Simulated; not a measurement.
# YPO4 (I4_1/amd): the host for defect calculations

Aim: the runs on the perfect crystal YPO4 (I4_1/amd) that a defect calculation needs first.

Program: an electronic-structure code. Level of theory: plane-wave PAW DFT, LDA; single point of the host's primitive cell on a dense mesh, in the first sound run; inputs show where later runs differ. Results are calculated unless marked as measured.

## Step 1: The starting structure

Symmetry: I4_1/amd, No. 141, tetragonal system. Conventional cell: a = 6.812 Å, b = 6.812 Å, c = 5.961 Å, α = 90.00°, β = 90.00°, γ = 90.00°. Nearest to Y lie 8 O at 2.27 to 2.35 Å. Nearest to P lie 4 O at 1.54 Å. Nearest to O lie 1 P at 1.54 Å and 2 Y at 2.27 to 2.35 Å. Farther neighbours and most contacts between anions are not listed.

## Step 2: Primitive cell on a dense mesh

A dense mesh gives the host's converged energy, against which the supercell's sampling is tested.

dense/input.yaml reads:

```yaml
crystal:
  lattice:
    - [-3.4060016111, 3.4060016111, 2.9806601065]
    - [3.4060016111, -3.4060016111, 2.9806601065]
    - [3.4060016111, 3.4060016111, -2.9806601065]
  atoms:
    - { symbol: "Y", position: [0.0, 0.0, 0.0] }
    - { symbol: "Y", position: [0.75, 0.25, 0.5] }
    - { symbol: P, position: [0.25, 0.75, 0.5] }
    - { symbol: P, position: [0.5, 0.5, 0.0] }
    - { symbol: O, position: [0.1626924576, 0.3389202657, 0.8237721919] }
    - { symbol: O, position: [0.0889202657, 0.7651480738, 0.6762278081] }
    - { symbol: O, position: [0.0889202657, 0.4126924576, 0.3237721919] }
    - { symbol: O, position: [0.5151480738, 0.3389202657, 0.1762278081] }
    - { symbol: O, position: [0.6610797343, 0.4848519262, 0.8237721919] }
    - { symbol: O, position: [0.5873075424, 0.9110797343, 0.6762278081] }
    - { symbol: O, position: [0.2348519262, 0.9110797343, 0.3237721919] }
    - { symbol: O, position: [0.6610797343, 0.8373075424, 0.1762278081] }
basis:
  ecutwfc: 420
  xc_grid: 2
hamiltonian:
  xc: lda
kpoints:
  mp_grid: { grid: [6, 6, 6] }
scf:
  occupations: { method: fermi_dirac, width: 0.01 }
  max_iter: 80
```

Run with:

```bash
$ dft run input.yaml --threads 4 --pin off --max-ram 15073MiB --backend cpu --events-out ev --progress --plain --runs-dir out
```

Numbers of over 12 decimals in the logs are rounded to 6 here.

The program printed:

```text
Engine: dft, aarch64-unknown-linux-gnu
Pseudopotentials: kind: paw
Pseudopotential: Y, paw, valence charge 11, recommended cutoff 420 eV (normal), Y.paw
Pseudopotential: P, paw, valence charge 5, recommended cutoff 420 eV (normal), P.paw
Pseudopotential: O, paw, valence charge 6, recommended cutoff 420 eV (normal), O.paw
Functional definition: SPW92
  exchange = slater_x
  correlation = pw_c
Crystal: 12 atoms, lattice volume = 138.313 Å³
Basis set: ecut = 420 eV, 2725 PW (Γ), exchange–correlation on 80×80×80 points (8 copies of the dense FFT grid, shifted against one another)
Bands: 52, of which v1, the nominal top of the filled ones, is band 40 counted from 1 (39 counted from 0)
Symmetry: 16 space group operations
Space group: I41/amd (ITA 141), of the structure as read, at distance tolerance 5.2e-5 Å
k-points: 30 of 216
Non-local potential: Y, projectors of the file, l = 0: 3, l = 1: 2, l = 2: 2, l = 3: 1
Non-local potential: P, projectors of the file, l = 0: 2, l = 1: 2, l = 2: 2
Non-local potential: O, projectors of the file, l = 0: 2, l = 1: 2, l = 2: 1
PAW form: soft (Blöchl's): semilocal exchange-correlation on the pseudo side does not see the compensation charge
PAW frozen core: Y, regenerated for the run's functional, and the local potential with it (the file was generated under x = pbe(κ = 0.804, μ = 0.219515), c = pbe(β = 0.066725))
PAW frozen core: P, regenerated for the run's functional, and the local potential with it (the file was generated under x = pbe(κ = 0.804, μ = 0.219515), c = pbe(β = 0.066725))
PAW frozen core: O, regenerated for the run's functional, and the local potential with it (the file was generated under x = pbe(κ = 0.804, μ = 0.219515), c = pbe(β = 0.066725))
PAW one-centre angular grid: Y, 590 points (default); XC on 64 Gauss nodes
PAW one-centre angular grid: P, 110 points (default); XC on 64 Gauss nodes
PAW one-centre angular grid: O, 110 points (default); XC on 64 Gauss nodes
Initial density: superposition of atomic densities (neutral atoms: chi_scale 0, normalization atom), corrected by the library's trained network
Initial wavefunctions: pseudopotential atomic-orbital guess
Functional: x = slater, c = lda
SCF iter   1: F=—  HF=-13402.895387 eV  |F-HF|=—  |Δ(HF+E_count)|=         —  Δρ=1.54e-2  dr2=2.78e-1  ethr=1.77e-3  ⟨swp⟩=8.3  Hψ=7604  notcnv=0  defer=23
preconditioner: auto → Resta (q_TF=auto, 2.490 Å⁻¹)  ε∞=3.7  [insulator: Δε(μ)=5.774 eV  Ē_g=16.713 eV  σ=0.010 eV  W_gap=1.00  n_scr=42 (ndim 8)  ℏωp=27.5 eV  f_vac=0.031  D(μ)=0.00/eV (n_scr^D=0)  ε∞_Penn≈3.7]
SCF iter   2: F=—  HF=-13402.819958 eV  |F-HF|=—  |Δ(HF+E_count)|=   7.54e-2  Δρ=4.09e-3  dr2=8.78e-3  ethr=3.48e-4  ⟨swp⟩=2.8  Hψ=2842  notcnv=0  defer=147
SCF iter   3: F=—  HF=-13402.818354 eV  |F-HF|=—  |Δ(HF+E_count)|=   1.60e-3  Δρ=2.06e-3  dr2=3.13e-3  ethr=1.10e-5  ⟨swp⟩=3.8  Hψ=2510  notcnv=0  defer=57
automatic band count: iteration 3 solves 49 bands in place of 52: the levels show a gap, and the empty bands left out lie too high to hold charge; the band table lists the bands solved (type scf.n_extra_bands for more)
SCF iter   4: F=—  HF=-13402.817595 eV  |F-HF|=—  |Δ(HF+E_count)|=   7.59e-4  Δρ=1.75e-4  dr2=4.08e-5  ethr=3.91e-6  ⟨swp⟩=2.2  Hψ=2158  notcnv=0  defer=57
SCF iter   5: F=—  HF=-13402.817603 eV  |F-HF|=—  |Δ(HF+E_count)|=   8.75e-6  Δρ=4.09e-5  dr2=3.22e-6  ethr=5.10e-8  ⟨swp⟩=2.9  Hψ=2853  notcnv=0  defer=57
SCF iter   6: F=-13402.817604 eV  HF=-13402.817604 eV  |F-HF|=7.96e-9  |Δ(HF+E_count)|=   1.31e-7  Δρ=9.64e-6  dr2=1.21e-7  ethr=1.73e-10  ⟨swp⟩=2.0  Hψ=4198  notcnv=0
SCF 1 converged in 6 iterations: F = -13402.817604 eV  dr2 = 1.21e-7
  greatest PAW one-centre occupation: 0.993 electrons in one spin orbital (limit 2), on the Y atom at site 1 (counted from 0), in its partial waves of l = 0
SCF converged after 6 iterations
Free energy (F): -13402.817604 eV
Harris-Foulkes:  -13402.817604 eV  (|F-HF|=7.96e-9)
Internal energy: -13402.817604 eV  (E = F + TS)
E sigma→0 (E₀):  -13402.817604 eV
Fermi energy:    9.821873 eV
--- Per-component energies (eV) ---
  E_band       = -283.326578
  E_kinetic    = 2190.000080
  E_local      = -4173.880821  (includes V_loc(G=0)·N_el)
  E_nonlocal   = 571.277698
  E_hartree    = 1419.418045
  E_xc         = -1056.780590
  E_vxc        = -1279.198202  (∫ρ·V_xc dr)
  E_paw        = -7711.154561  (= ΣΔE_a)
  E_vpaw       = -430.385966  (= ΣTr[D̂ρ^β])
  E_aug_tail   = 0.020617  (compensation charges beyond the density's cutoff)
  E_ewald      = -4643.387319
  E_core_change = 1.669246  (= ΣΔE_core)
  E_smearing   = -0.000000  (= −TS)
  E_closure    = 0.000000  (closes the sum)
  Σ components = -13402.817604   (vs F -13402.817604, Δ=0.00e0)
```

Run time: 2.9 s. Hardware: 4 threads of Arm Neoverse V1, shared host; peak memory 0.54 GiB; 11 s of CPU time.

## Step 3: Self-consistent run

This step: plane-wave PAW DFT, LDA; single point of the defect-free supercell, a test of its k-points.

System of this step: YPO4 (I4_1/amd). The cell holds 192 atoms: 32 Y, 32 P and 128 O. Cell: a = 13.624 Å, b = 13.624 Å, c = 11.923 Å, α = 90.0°, β = 90.0°, γ = 90.0°.

pristine.sampling/input.yaml reads:

```yaml
crystal:
  lattice:
    - [13.6240064443, 0.0, 0.0]
    - [0.0, 13.6240064443, 0.0]
    - [0.0, 0.0, 11.922640426]
  atoms:
    - { symbol: "Y", position: [0.0, 0.0, 0.0] }
    - { symbol: "Y", position: [0.25, 0.25, 0.25] }
    - { symbol: "Y", position: [0.0, 0.25, 0.125] }
    - { symbol: "Y", position: [0.25, 0.0, 0.375] }
    - { symbol: P, position: [0.0, 0.25, 0.375] }
    - { symbol: P, position: [0.25, 0.0, 0.125] }
    - { symbol: P, position: [0.0, 0.0, 0.25] }
    - { symbol: P, position: [0.25, 0.25, 0.0] }
    - { symbol: O, position: [0.0, 0.4118860959, 0.1694601328] }
    - { symbol: O, position: [0.25, 0.161886096, 0.4194601328] }
    - { symbol: O, position: [0.088113904, 0.25, 0.2944601328] }
    - { symbol: O, position: [0.3381139041, 0.0, 0.0444601328] }
    - { symbol: O, position: [0.161886096, 0.0, 0.0444601328] }
    - { symbol: O, position: [0.4118860959, 0.25, 0.2944601328] }
    - { symbol: O, position: [0.0, 0.088113904, 0.1694601328] }
    - { symbol: O, position: [0.25, 0.3381139041, 0.4194601328] }
    - { symbol: O, position: [0.161886096, 0.25, 0.0805398672] }
    - { symbol: O, position: [0.4118860959, 0.0, 0.3305398672] }
    - { symbol: O, position: [0.0, 0.3381139041, 0.4555398672] }
    - { symbol: O, position: [0.25, 0.088113904, 0.2055398672] }
    - { symbol: O, position: [0.0, 0.161886096, 0.4555398672] }
    - { symbol: O, position: [0.25, 0.4118860959, 0.2055398672] }
    - { symbol: O, position: [0.088113904, 0.0, 0.3305398672] }
    - { symbol: O, position: [0.3381139041, 0.25, 0.0805398672] }
    - { symbol: "Y", position: [0.0, 0.0, 0.5] }
    - { symbol: "Y", position: [0.25, 0.25, 0.75] }
    - { symbol: "Y", position: [0.0, 0.25, 0.625] }
    - { symbol: "Y", position: [0.25, 0.0, 0.875] }
    - { symbol: P, position: [0.0, 0.25, 0.875] }
    - { symbol: P, position: [0.25, 0.0, 0.625] }
    - { symbol: P, position: [0.0, 0.0, 0.75] }
    - { symbol: P, position: [0.25, 0.25, 0.5] }
    - { symbol: O, position: [0.0, 0.4118860959, 0.6694601329] }
    - { symbol: O, position: [0.25, 0.161886096, 0.9194601328] }
    - { symbol: O, position: [0.088113904, 0.25, 0.7944601329] }
    - { symbol: O, position: [0.3381139041, 0.0, 0.5444601329] }
    - { symbol: O, position: [0.161886096, 0.0, 0.5444601329] }
    - { symbol: O, position: [0.4118860959, 0.25, 0.7944601329] }
    - { symbol: O, position: [0.0, 0.088113904, 0.6694601329] }
    - { symbol: O, position: [0.25, 0.3381139041, 0.9194601328] }
    - { symbol: O, position: [0.161886096, 0.25, 0.5805398671] }
    - { symbol: O, position: [0.4118860959, 0.0, 0.8305398671] }
    - { symbol: O, position: [0.0, 0.3381139041, 0.9555398672] }
    - { symbol: O, position: [0.25, 0.088113904, 0.7055398671] }
    - { symbol: O, position: [0.0, 0.161886096, 0.9555398672] }
    - { symbol: O, position: [0.25, 0.4118860959, 0.7055398671] }
    - { symbol: O, position: [0.088113904, 0.0, 0.8305398671] }
    - { symbol: O, position: [0.3381139041, 0.25, 0.5805398671] }
    - { symbol: "Y", position: [0.0, 0.5, 0.0] }
    - { symbol: "Y", position: [0.25, 0.75, 0.25] }
    - { symbol: "Y", position: [0.0, 0.75, 0.125] }
    - { symbol: "Y", position: [0.25, 0.5, 0.375] }
    - { symbol: P, position: [0.0, 0.75, 0.375] }
    - { symbol: P, position: [0.25, 0.5, 0.125] }
    - { symbol: P, position: [0.0, 0.5, 0.25] }
    - { symbol: P, position: [0.25, 0.75, 0.0] }
    - { symbol: O, position: [0.0, 0.911886096, 0.1694601328] }
    - { symbol: O, position: [0.25, 0.661886096, 0.4194601328] }
    - { symbol: O, position: [0.088113904, 0.75, 0.2944601328] }
    - { symbol: O, position: [0.3381139041, 0.5, 0.0444601328] }
    - { symbol: O, position: [0.161886096, 0.5, 0.0444601328] }
    - { symbol: O, position: [0.4118860959, 0.75, 0.2944601328] }
    - { symbol: O, position: [0.0, 0.588113904, 0.1694601328] }
    - { symbol: O, position: [0.25, 0.8381139041, 0.4194601328] }
    - { symbol: O, position: [0.161886096, 0.75, 0.0805398672] }
    - { symbol: O, position: [0.4118860959, 0.5, 0.3305398672] }
    - { symbol: O, position: [0.0, 0.8381139041, 0.4555398672] }
    - { symbol: O, position: [0.25, 0.588113904, 0.2055398672] }
    - { symbol: O, position: [0.0, 0.661886096, 0.4555398672] }
    - { symbol: O, position: [0.25, 0.911886096, 0.2055398672] }
    - { symbol: O, position: [0.088113904, 0.5, 0.3305398672] }
    - { symbol: O, position: [0.3381139041, 0.75, 0.0805398672] }
    - { symbol: "Y", position: [0.0, 0.5, 0.5] }
    - { symbol: "Y", position: [0.25, 0.75, 0.75] }
    - { symbol: "Y", position: [0.0, 0.75, 0.625] }
    - { symbol: "Y", position: [0.25, 0.5, 0.875] }
    - { symbol: P, position: [0.0, 0.75, 0.875] }
    - { symbol: P, position: [0.25, 0.5, 0.625] }
    - { symbol: P, position: [0.0, 0.5, 0.75] }
    - { symbol: P, position: [0.25, 0.75, 0.5] }
    - { symbol: O, position: [0.0, 0.911886096, 0.6694601329] }
    - { symbol: O, position: [0.25, 0.661886096, 0.9194601328] }
    - { symbol: O, position: [0.088113904, 0.75, 0.7944601329] }
    - { symbol: O, position: [0.3381139041, 0.5, 0.5444601329] }
    - { symbol: O, position: [0.161886096, 0.5, 0.5444601329] }
    - { symbol: O, position: [0.4118860959, 0.75, 0.7944601329] }
    - { symbol: O, position: [0.0, 0.588113904, 0.6694601329] }
    - { symbol: O, position: [0.25, 0.8381139041, 0.9194601328] }
    - { symbol: O, position: [0.161886096, 0.75, 0.5805398671] }
    - { symbol: O, position: [0.4118860959, 0.5, 0.8305398671] }
    - { symbol: O, position: [0.0, 0.8381139041, 0.9555398672] }
    - { symbol: O, position: [0.25, 0.588113904, 0.7055398671] }
    - { symbol: O, position: [0.0, 0.661886096, 0.9555398672] }
    - { symbol: O, position: [0.25, 0.911886096, 0.7055398671] }
    - { symbol: O, position: [0.088113904, 0.5, 0.8305398671] }
    - { symbol: O, position: [0.3381139041, 0.75, 0.5805398671] }
    - { symbol: "Y", position: [0.5, 0.0, 0.0] }
    - { symbol: "Y", position: [0.75, 0.25, 0.25] }
    - { symbol: "Y", position: [0.5, 0.25, 0.125] }
    - { symbol: "Y", position: [0.75, 0.0, 0.375] }
    - { symbol: P, position: [0.5, 0.25, 0.375] }
    - { symbol: P, position: [0.75, 0.0, 0.125] }
    - { symbol: P, position: [0.5, 0.0, 0.25] }
    - { symbol: P, position: [0.75, 0.25, 0.0] }
    - { symbol: O, position: [0.5, 0.4118860959, 0.1694601328] }
    - { symbol: O, position: [0.75, 0.161886096, 0.4194601328] }
    - { symbol: O, position: [0.588113904, 0.25, 0.2944601328] }
    - { symbol: O, position: [0.8381139041, 0.0, 0.0444601328] }
    - { symbol: O, position: [0.661886096, 0.0, 0.0444601328] }
    - { symbol: O, position: [0.911886096, 0.25, 0.2944601328] }
    - { symbol: O, position: [0.5, 0.088113904, 0.1694601328] }
    - { symbol: O, position: [0.75, 0.3381139041, 0.4194601328] }
    - { symbol: O, position: [0.661886096, 0.25, 0.0805398672] }
    - { symbol: O, position: [0.911886096, 0.0, 0.3305398672] }
    - { symbol: O, position: [0.5, 0.3381139041, 0.4555398672] }
    - { symbol: O, position: [0.75, 0.088113904, 0.2055398672] }
    - { symbol: O, position: [0.5, 0.161886096, 0.4555398672] }
    - { symbol: O, position: [0.75, 0.4118860959, 0.2055398672] }
    - { symbol: O, position: [0.588113904, 0.0, 0.3305398672] }
    - { symbol: O, position: [0.8381139041, 0.25, 0.0805398672] }
    - { symbol: "Y", position: [0.5, 0.0, 0.5] }
    - { symbol: "Y", position: [0.75, 0.25, 0.75] }
    - { symbol: "Y", position: [0.5, 0.25, 0.625] }
    - { symbol: "Y", position: [0.75, 0.0, 0.875] }
    - { symbol: P, position: [0.5, 0.25, 0.875] }
    - { symbol: P, position: [0.75, 0.0, 0.625] }
    - { symbol: P, position: [0.5, 0.0, 0.75] }
    - { symbol: P, position: [0.75, 0.25, 0.5] }
    - { symbol: O, position: [0.5, 0.4118860959, 0.6694601329] }
    - { symbol: O, position: [0.75, 0.161886096, 0.9194601328] }
    - { symbol: O, position: [0.588113904, 0.25, 0.7944601329] }
    - { symbol: O, position: [0.8381139041, 0.0, 0.5444601329] }
    - { symbol: O, position: [0.661886096, 0.0, 0.5444601329] }
    - { symbol: O, position: [0.911886096, 0.25, 0.7944601329] }
    - { symbol: O, position: [0.5, 0.088113904, 0.6694601329] }
    - { symbol: O, position: [0.75, 0.3381139041, 0.9194601328] }
    - { symbol: O, position: [0.661886096, 0.25, 0.5805398671] }
    - { symbol: O, position: [0.911886096, 0.0, 0.8305398671] }
    - { symbol: O, position: [0.5, 0.3381139041, 0.9555398672] }
    - { symbol: O, position: [0.75, 0.088113904, 0.7055398671] }
    - { symbol: O, position: [0.5, 0.161886096, 0.9555398672] }
    - { symbol: O, position: [0.75, 0.4118860959, 0.7055398671] }
    - { symbol: O, position: [0.588113904, 0.0, 0.8305398671] }
    - { symbol: O, position: [0.8381139041, 0.25, 0.5805398671] }
    - { symbol: "Y", position: [0.5, 0.5, 0.0] }
    - { symbol: "Y", position: [0.75, 0.75, 0.25] }
    - { symbol: "Y", position: [0.5, 0.75, 0.125] }
    - { symbol: "Y", position: [0.75, 0.5, 0.375] }
    - { symbol: P, position: [0.5, 0.75, 0.375] }
    - { symbol: P, position: [0.75, 0.5, 0.125] }
    - { symbol: P, position: [0.5, 0.5, 0.25] }
    - { symbol: P, position: [0.75, 0.75, 0.0] }
    - { symbol: O, position: [0.5, 0.911886096, 0.1694601328] }
    - { symbol: O, position: [0.75, 0.661886096, 0.4194601328] }
    - { symbol: O, position: [0.588113904, 0.75, 0.2944601328] }
    - { symbol: O, position: [0.8381139041, 0.5, 0.0444601328] }
    - { symbol: O, position: [0.661886096, 0.5, 0.0444601328] }
    - { symbol: O, position: [0.911886096, 0.75, 0.2944601328] }
    - { symbol: O, position: [0.5, 0.588113904, 0.1694601328] }
    - { symbol: O, position: [0.75, 0.8381139041, 0.4194601328] }
    - { symbol: O, position: [0.661886096, 0.75, 0.0805398672] }
    - { symbol: O, position: [0.911886096, 0.5, 0.3305398672] }
    - { symbol: O, position: [0.5, 0.8381139041, 0.4555398672] }
    - { symbol: O, position: [0.75, 0.588113904, 0.2055398672] }
    - { symbol: O, position: [0.5, 0.661886096, 0.4555398672] }
    - { symbol: O, position: [0.75, 0.911886096, 0.2055398672] }
    - { symbol: O, position: [0.588113904, 0.5, 0.3305398672] }
    - { symbol: O, position: [0.8381139041, 0.75, 0.0805398672] }
    - { symbol: "Y", position: [0.5, 0.5, 0.5] }
    - { symbol: "Y", position: [0.75, 0.75, 0.75] }
    - { symbol: "Y", position: [0.5, 0.75, 0.625] }
    - { symbol: "Y", position: [0.75, 0.5, 0.875] }
    - { symbol: P, position: [0.5, 0.75, 0.875] }
    - { symbol: P, position: [0.75, 0.5, 0.625] }
    - { symbol: P, position: [0.5, 0.5, 0.75] }
    - { symbol: P, position: [0.75, 0.75, 0.5] }
    - { symbol: O, position: [0.5, 0.911886096, 0.6694601329] }
    - { symbol: O, position: [0.75, 0.661886096, 0.9194601328] }
    - { symbol: O, position: [0.588113904, 0.75, 0.7944601329] }
    - { symbol: O, position: [0.8381139041, 0.5, 0.5444601329] }
    - { symbol: O, position: [0.661886096, 0.5, 0.5444601329] }
    - { symbol: O, position: [0.911886096, 0.75, 0.7944601329] }
    - { symbol: O, position: [0.5, 0.588113904, 0.6694601329] }
    - { symbol: O, position: [0.75, 0.8381139041, 0.9194601328] }
    - { symbol: O, position: [0.661886096, 0.75, 0.5805398671] }
    - { symbol: O, position: [0.911886096, 0.5, 0.8305398671] }
    - { symbol: O, position: [0.5, 0.8381139041, 0.9555398672] }
    - { symbol: O, position: [0.75, 0.588113904, 0.7055398671] }
    - { symbol: O, position: [0.5, 0.661886096, 0.9555398672] }
    - { symbol: O, position: [0.75, 0.911886096, 0.7055398671] }
    - { symbol: O, position: [0.588113904, 0.5, 0.8305398671] }
    - { symbol: O, position: [0.8381139041, 0.75, 0.5805398671] }
basis:
  ecutwfc: 420
  xc_grid: 2
hamiltonian:
  xc: lda
kpoints:
  mp_grid: { grid: [1, 1, 1] }
scf:
  occupations: { method: fermi_dirac, width: 0.01 }
  max_iter: 80
```

The program printed:

```text
[...]
Crystal: 192 atoms, lattice volume = 2213.004 Å³
Basis set: ecut = 420 eV, 43207 PW (Γ), exchange–correlation on 192×192×160 points (8 copies of the dense FFT grid, shifted against one another)
Bands: 832, of which v1, the nominal top of the filled ones, is band 640 counted from 1 (639 counted from 0)
Symmetry: 256 space group operations
[...]
k-points: 1
[...]
SCF iter   1: F=—  HF=-214446.118694 eV  |F-HF|=—  |Δ(HF+E_count)|=         —  Δρ=1.54e-2  dr2=4.37e0  ethr=1.77e-3  ⟨swp⟩=7.0  Hψ=3881  notcnv=0  defer=74
[...]
SCF iter   7: F=-214444.878456 eV  HF=-214444.878456 eV  |F-HF|=4.54e-9  |Δ(HF+E_count)|=   8.95e-8  Δρ=2.39e-6  dr2=1.14e-7  ethr=7.81e-11  ⟨swp⟩=3.0  Hψ=1751  notcnv=0
SCF 1 converged in 7 iterations: F = -214444.878456 eV  dr2 = 1.14e-7
[...]
SCF converged after 7 iterations
Free energy (F): -214444.878456 eV
[...]
Internal energy: -214444.878456 eV  (E = F + TS)
E sigma→0 (E₀):  -214444.878456 eV
Fermi energy:    9.871495 eV
[...]
```

Run time: 55 s. Hardware: 4 threads; peak memory 4 GiB; 3.5 min of CPU time.

This step gave:

```yaml
energy_over_dense_mesh: 0.001058 eV/atom
```

[end of part 1 of 3]

[Logs are printed without paths, hosts, clocks, repeated set-up lines and the standing remarks that a program may print on its own settings, such as how far it seeks lower states.]

[Hosts, paths, dates, database ids (printed as entryN), source tags and the programs' standing remarks are cut or masked in the printed files.]

[Runs of the host that timed out are not shown.]

[For some hosts the program warned that the k-mesh of the response run may be too coarse for force constants and the static dielectric constant; such warnings are not always shown.]
